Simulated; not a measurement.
## BaZrO3 (Pm-3m): band gap by G0W0 on PBE

Aim: the quasiparticle gap of BaZrO3 (Pm-3m), starting from PBE.

Main program and level: unnamed code; PBE, then G0W0 on it, plane waves, PAW.

This is a report of a sequence of runs, with most program output left out.

In doubt: masses and optical values from hybrid runs of this build are listed as unsure (in some of the runs), which bears on the screening that GW takes from such a start.

## (1) The starting structure

The structure is cubic, space group Pm-3m (No. 221). The conventional cell has a = 4.191 Å, b = 4.191 Å, c = 4.191 Å, α = 90.00°, β = 90.00°, γ = 90.00°. Ba has 12 O at 2.96 Å nearest. Nearest to Zr lie 6 O at 2.10 Å. O has 2 Zr at 2.10 Å and 4 Ba at 2.96 Å nearest. Farther neighbours and most contacts between anions are not listed.

Structure file:

```cif
data_structure
_symmetry_space_group_name_H-M 'P 1'
_symmetry_Int_Tables_number 1
_cell_length_a 4.1913
_cell_length_b 4.1913
_cell_length_c 4.1913
_cell_angle_alpha 90.000
_cell_angle_beta 90.000
_cell_angle_gamma 90.000
_cell_volume 73.63
loop_
_atom_site_label
_atom_site_type_symbol
_atom_site_fract_x
_atom_site_fract_y
_atom_site_fract_z
_atom_site_occupancy
Ba1 Ba 0.00000 0.00000 0.00000 1
Zr2 Zr 0.50000 0.50000 0.50000 1
O3 O 0.00000 0.50000 0.50000 1
O4 O 0.50000 0.00000 0.50000 1
O5 O 0.50000 0.50000 0.00000 1
```

The cell and positions come from the Crystallography Open Database and are kept as given unless a step says otherwise. Spin-orbit coupling is left out unless a step names it. The default PAW set here is soft_2. Its files were made with PBE.

## (2) The PBE band structure

Levels along a band path and on the mesh show where this functional puts the band edges.

This step: DFT, PBE, plane waves, PAW.

input.yaml reads:

```yaml
crystal:
  lattice:
    - [4.19134, 0.0, 0.0]
    - [0.0, 4.19134, 0.0]
    - [0.0, 0.0, 4.19134]
  atoms:
    - { symbol: Ba, position: [0.0, 0.0, 0.0] }
    - { symbol: Zr, position: [0.5, 0.5, 0.5] }
    - { symbol: O, position: [0.0, 0.5, 0.5] }
    - { symbol: O, position: [0.5, 0.0, 0.5] }
    - { symbol: O, position: [0.5, 0.5, 0.0] }
kpoints:
  mp_grid: { grid: [6, 6, 6] }
  band_path:
    path:
      - [[0.0, 0.0, 0.0], [0.0, 0.5, 0.0], [0.5, 0.5, 0.0], [0.0, 0.0, 0.0], [0.5, 0.5, 0.5], [0.0, 0.5, 0.0]]
      - [[0.5, 0.5, 0.5], [0.5, 0.5, 0.0]]
    npoints: 10
hamiltonian:
  xc: pbe
scf:
  occupations: { method: fermi_dirac, width: 0.02 }
  n_extra_bands: 5
output:
  eigenvalues: true
  forces: true
  stress: true
  write_density: true
  write_potential: true
  elf: true
  volumetric_format: npy
```

Launch:

```
> dft run input.yaml --threads 3 --pin off --max-ram 64512MiB --backend cuda --events-out ev --progress --plain --runs-dir out --devices 1 --max-vram 24GiB  # rebuilt from the run's record
```

Run time: 6.6 s. Hardware: 1 × NVIDIA H100 80GB HBM3 (shared by 3 runs) with 3 threads of AMD EPYC 7R13 (Zen 3), shared host; peak memory 0.99 GiB.

This step gave:

| Item | Value |
| --- | --- |
| pressure | 4.049 GPa |
| filled bands | 20 |
| gap | 3.240 eV |
| valence top at | R |
| conduction bottom at | Γ |
| least direct gap | 3.436 eV |

Over mesh and path the gap is 3.240 eV, from k = (0.500, 0.500, 0.500) to k = Γ. The least direct gap found is 3.436 eV, at k = Γ. The pressure in this cell is 4 GPa; the cell is kept.

The electronic bands at the labelled points (eV, zero at the top of the highest nominally filled band):

```tsv
point	band 17	band 18	band 19	band 20	band 21	band 22	band 23	band 24
Γ	-1.00	-0.20	-0.20	-0.20	3.24	3.24	3.24	4.75
halfway	-1.34	-1.25	-0.34	-0.34	3.41	4.42	4.42	5.59
X	-1.72	-1.64	-0.43	-0.43	3.61	5.72	5.72	6.52
halfway	-1.28	-1.08	-0.65	-0.44	4.66	5.71	5.91	7.19
M	-0.90	-0.90	-0.77	-0.05	5.71	5.71	6.52	6.58
halfway	-1.37	-0.97	-0.55	-0.50	4.49	4.57	4.86	6.44
Γ	-1.00	-0.20	-0.20	-0.20	3.24	3.24	3.24	4.75
halfway	-2.02	-0.69	-0.69	-0.53	5.01	5.01	5.27	7.05
R	-2.49	0.00	0.00	0.00	6.07	6.07	6.07	7.00
halfway	-1.96	-0.81	-0.53	-0.43	5.28	5.94	6.07	7.26
X	-1.72	-1.64	-0.43	-0.43	3.61	5.72	5.72	6.52
jump to R	-2.49	0.00	0.00	0.00	6.07	6.07	6.07	7.00
halfway	-2.30	-0.48	-0.48	-0.02	6.04	6.04	6.36	6.80
M	-0.90	-0.90	-0.77	-0.05	5.71	5.71	6.52	6.58
```

ELF in the ac plane at fractional y = 0.500, with atoms of Zr and O within 0.2 Å of it. It is the smooth field of the valence electrons, not physical close to the nuclei.

Ten even steps from '0' (0.01) to '9' (0.81), each cell a mean:
```
00048987997300
00027999995100
32102455531013
76310134210157
99722699851399
89834987982599
48946941794597
69935964893598
99723799961499
98511356420278
43101234321024
10015799873100
00038998996200
00149964897300
```
Columns run along a (4.2 Å), rows up along c (4.2 Å). Atoms in or near the plane, at fractional coordinates: Zr at (0.50, 0.50), O at (0.00, 0.50), O at (0.50, 0.00).

Electrostatic potential energy in the ac plane at fractional y = 0.500, with atoms of Zr and O within 0.2 Å of it. With pseudopotentials it is smooth inside the atoms' cores, unlike the true potential.

Ten even steps from '_' (-59 eV) to '@' (15 eV), each cell a mean:
```
@@@@@@@@@@##==--++%%@@@@@@@@
@@@@@@@@@@%%**++##@@@@@@@@@@
@@@@@@@@@@@@%%%%@@@@@@@@@@@@
@@@@@@@@@@%%######%%@@@@@@@@
##%%@@@@##**--::==**%%@@@@%%
==++%%%%**--____..==##@@##++
::--##%%++::______::##%%++--
--==##%%**::______--##%%**==
**##@@@@##++::::--**%%@@%%##
@@@@@@@@%%##**++**##@@@@@@@@
@@@@@@@@@@@@%%%%%%@@@@@@@@@@
@@@@@@@@@@@@####%%@@@@@@@@@@
@@@@@@@@@@##==--++%%@@@@@@@@
@@@@@@@@@@**--::==##@@@@@@@@
```
Columns run along a (4.2 Å; values clipped at the 3rd and 97th percentile), rows up along c (4.2 Å). Atoms in or near the plane, at fractional coordinates: Zr at (0.50, 0.50), O at (0.00, 0.50), O at (0.50, 0.00).

## (3) One-shot GW

G0W0 replaces the xc potential by a self-energy built once from the orbitals of the start. Levels are corrected in the window of bands that the input names, at points of the mesh.

This step: G0W0 on PBE, plane waves, PAW.

input.yaml, the sections that differ from step 2:

```yaml
kpoints:
  mp_grid: { grid: [4, 4, 4] }
scf:
  occupations: { method: fixed }
gw:
  n_empty_bands: 472
  ecut_chi: 200.0
  qp_bands: [v2, c2]
  qp_kpoints: band_edges
  screening: { model: contour_deformation }
# crystal, hamiltonian: as in step 2
# output: removed
```

It took 14 s on 1 × NVIDIA H100 80GB HBM3 (shared by 3 runs) with 3 threads; peak memory 1.6 GiB.

This step gave:

```
bands summed                                    : 492
RPA ε∞ on this mesh (eigenvalues)               : 4.734, 4.734, 4.734
plane waves in the screening matrix             : 461
q-points in the mesh                            : 64
G0W0 gap over the corrected points              : 4.728 eV
k of the valence top                            : -0.5, -0.5, -0.5
k of the conduction bottom                      : 0, 0, 0
starting gap on the mesh                        : 3.234 eV
Z at the valence top                            : 0.7417
Z at the conduction bottom                      : 0.8120
least direct G0W0 gap over the corrected points : 4.978 eV
```

Over 8 of 10 irreducible mesh points the G0W0 gap is 4.728 eV, from k = (-0.500, -0.500, -0.500) to k = Γ. The PBE gap of this run on the mesh is 3.234 eV. The two states that bound the G0W0 gap lie that far apart at the start, so the correction of the gap is 4.728 − 3.234 = +1.494 eV. The start of this run differs from the step before in mesh (6×6×6 and 4×4×4).

Labels follow the order of the start: v1 is the top filled band, c1 the lowest empty one; levels that stay degenerate share a row, the window can cut a multiplet, doubted levels are not marked in this list, bands outside the window were not corrected, and the list may be a part of the corrected levels. The levels before and after the correction (eV, zero at the valence-band top of each column):

```tsv
	conduction bottom	valence top
Kohn-Sham	3.23	0.00
G0W0	4.73	0.00
```

```tsv
	level	occupation	energy (eV)
Kohn-Sham	Γ v2-v1	2	-0.196
Kohn-Sham	Γ c1-c2	0	3.234
Kohn-Sham	(-0.5 -0.5 -0.5) v2-v1	2	0.000
Kohn-Sham	(-0.5 -0.5 -0.5) c1-c2	0	6.068
G0W0	Γ v2-v1	2	-0.250
G0W0	Γ c1-c2	0	4.728
G0W0	(-0.5 -0.5 -0.5) v2-v1	2	0.000
G0W0	(-0.5 -0.5 -0.5) c1-c2	0	7.457
```

The parts of the quasiparticle energy for the two states that bound the G0W0 gap, in eV on the run's own scale (QP = start + Σx + Σc − Vxc, with Σc at the quasiparticle energy):

```tsv
edge	k	band	start	Σx	Σc	Vxc	Z	QP
valence top	(-0.500, -0.500, -0.500)	19	9.833	−25.496	4.311	−20.422	0.742	9.070
conduction bottom	Γ	21	13.067	−9.563	−4.876	−15.169	0.812	13.798
```

## (4) Spin-orbit coupling in PBE

This run has two-component orbitals with spin-orbit coupling.

This step: DFT, PBE with spin-orbit coupling, plane waves, PAW.

input.yaml, the sections that differ from step 3:

```yaml
kpoints:
  mp_grid: { grid: [6, 6, 6] }
  band_path:
    path: [[0.0, 0.0, 0.0], [0.0, 0.5, 0.0], [0.5, 0.5, 0.0], [0.5, 0.5, 0.5]]
    npoints: 1
scf:
  occupations: { method: fixed }
  n_extra_bands: 10
magnetization:
  noncollinear: true
  spin_orbit: true
output:
  eigenvalues: true
  forces: true
  stress: true
# crystal, hamiltonian: as in step 3
# gw: removed
```

Elapsed: 4 s, on 1 × NVIDIA H100 80GB HBM3 (shared by 3 runs) with 3 threads; peak memory 1 GiB.

Numbers from this step:

| Item | Value |
| --- | --- |
| pressure | 4.045 GPa |
| gap | 3.210 eV |
| valence top at | R |
| conduction bottom at | Γ |
| least direct gap | 3.369 eV |

Over mesh and listed points the gap is 3.210 eV, from k = (0.500, 0.500, 0.500) to k = Γ. The least direct gap found is 3.369 eV, at k = Γ. The pressure in this cell is 4 GPa; the cell is kept. PBE+SOC against PBE: 3.210 − 3.240 = −0.030 eV, with the same mesh, set of files (read in its fully relativistic form for the spin-orbit run) and cutoff, and both edges at the same k points. The spin-orbit run sees mesh and listed points alone, so its gap is an upper bound: the coupling can move an edge off these points, and the change over the zone, its sign included where it is small, is not known.

## (5) Side by side

Each gap is the least one over the points named; times are wall times on shared hosts, not benchmarks. A G0W0 time includes the run's own self-consistent start. Runs with listed points see these and the mesh alone, so an edge that moves elsewhere is missed. Rows marked * are further runs, not shown as steps, whose inputs differ from the G0W0 step on the same start in the columns given; solver thresholds can differ too. Symmetry makes (0.500, 0.500, 0.500) and (-0.500, -0.500, -0.500) one point.

```tsv
level	mesh	files, cutoff	bands summed, screening	points	gap (eV)	valence top	conduction bottom	least direct gap (eV)	time
PBE	6×6×6	soft_2 PAW, 420 eV	-	mesh and path	3.240	(0.500, 0.500, 0.500)	Γ	3.436	6.6 s
PBE+SOC	6×6×6	soft_2 PAW, 420 eV	-	mesh and listed points	3.210	(0.500, 0.500, 0.500)	Γ	3.369	4 s
G0W0@PBE*	4×4×4	soft_2 PAW, 420 eV	97, 60 eV	8 of 10 irreducible mesh points	4.677	(-0.500, -0.500, -0.500)	Γ	4.857	7 s
G0W0@PBE*	4×4×4	soft_2 PAW, 420 eV	239, 120 eV	8 of 10 irreducible mesh points	4.619	(-0.500, -0.500, -0.500)	Γ	4.840	14 s
G0W0@PBE	4×4×4	soft_2 PAW, 420 eV	492, 200 eV	8 of 10 irreducible mesh points	4.728	(-0.500, -0.500, -0.500)	Γ	4.978	14 s
G0W0@PBE*	4×4×4	soft_2 PAW, 420 eV	239, 120 eV, plasmon pole	8 of 10 irreducible mesh points	4.586	(-0.500, -0.500, -0.500)	Γ	4.802	9.7 s
```

## (6) Summary of results

```json
{
 "PBE gap over mesh and path": "3.240 eV, from k = (0.500, 0.500, 0.500) to k = Γ",
 "G0W0@PBE gap over 8 of 10 irreducible mesh points": "4.728 eV, from k = (-0.500, -0.500, -0.500) to k = Γ",
 "PBE+SOC gap over mesh and listed points": "3.210 eV",
 "GW settings": "4×4×4 mesh, 472 empty bands, screening to 200 eV",
 "known limits": "finite bands, screening cutoff and k mesh; no spin-orbit coupling in G0W0"
}
```

In words: Over 8 of 10 irreducible mesh points the G0W0 gap is 4.728 eV, from k = (-0.500, -0.500, -0.500) to k = Γ. The PBE gap of this run on the mesh is 3.234 eV. The two states that bound the G0W0 gap lie that far apart at the start, so the correction of the gap is 4.728 − 3.234 = +1.494 eV. The valence state moves by 9.070 − 9.833 = −0.763 eV and the conduction state by 13.798 − 13.067 = +0.731 eV, on the run's own scale; with 97 bands the edge states move by −0.218 and +1.225 eV, so the split between the edges depends on the bands and cutoff. Both edges that PBE shows over mesh and path lie at k points where levels were corrected. Levels at other points were not corrected, so a lower G0W0 gap elsewhere in the zone is not ruled out. From 97 bands and 60 eV to 492 bands and 200 eV the gap moves by 4.728 − 4.677 = +0.051 eV (rung by rung 4.677, 4.619, 4.728 eV); bands and screening cutoff rise together, so their parts are not told apart. The gap turns back along the series (4.677, 4.619, 4.728 eV), so no line is drawn and the limit is not known. With the plasmon pole model in place of the contour deformation model and all else as in the G0W0@PBE row with 239 bands, the gap differs by 4.586 − 4.619 = −0.033 eV. G0W0 on other starts in this series, not shown as steps and not all at these settings: 4.796 eV on r2SCAN (4×4×4, soft_2 PAW, 239 bands, 120 eV) and 5.188 eV on HSE06 (4×4×4, soft_2 PAW, 239 bands, 120 eV). PBE+SOC against PBE: 3.210 − 3.240 = −0.030 eV, with the same mesh, set of files (read in its fully relativistic form for the spin-orbit run) and cutoff, and both edges at the same k points. The spin-orbit run sees mesh and listed points alone, so its gap is an upper bound: the coupling can move an edge off these points, and the change over the zone, its sign included where it is small, is not known. What spin-orbit coupling does to the G0W0 levels was not computed, so no sum with the G0W0 gap is formed. The G0W0 runs are scalar-relativistic. This is the ideal cubic cell; tilts or off-centring, which many perovskites show locally, are not in it. No pair of G0W0 runs that differ in the mesh alone is shown (4×4×4 is a supercell whose nearest images lie 17 Å apart), so the error from the mesh is not known here. G0W0@PBE runs of this series with other atomic data on the same mesh, not shown as steps, give 4.616 eV (hard PAW, 930 eV, 239 bands, screening to 120 eV; the table's row with the same empty bands and screening cutoff has 4.619 eV); where bands and cutoffs differ too, the part of the files is not isolated.

[Paths, hosts, dates, memory and timing lines, banners, echoed tables and standing remarks are left out of the program output.]

[Logs are printed without paths, hosts, clocks, repeated set-up lines and the standing remarks that a program may print on its own settings, such as how far it seeks lower states.]

[Runs of the session that timed out or met a known fault of the program may be left out.]

[Cells called generated may have been cut or substituted from an entry of the Crystallography Open Database or the Materials Project.]

[Hosts, paths, dates, database ids (printed as entryN), source tags and the programs' standing remarks are cut or masked in the printed files.]

[Where an RPA ε∞ is given, it is that of the G0W0 mesh and is not shown converged in it. Names of k-points follow the symmetry that the program found, which can be lower than the space group named. Band edges on a path are those of the sampled points; other points can move an edge, and change direct to indirect where valleys lie close.]

[Hybrid gaps are those of their k-mesh and are not shown converged in it.]
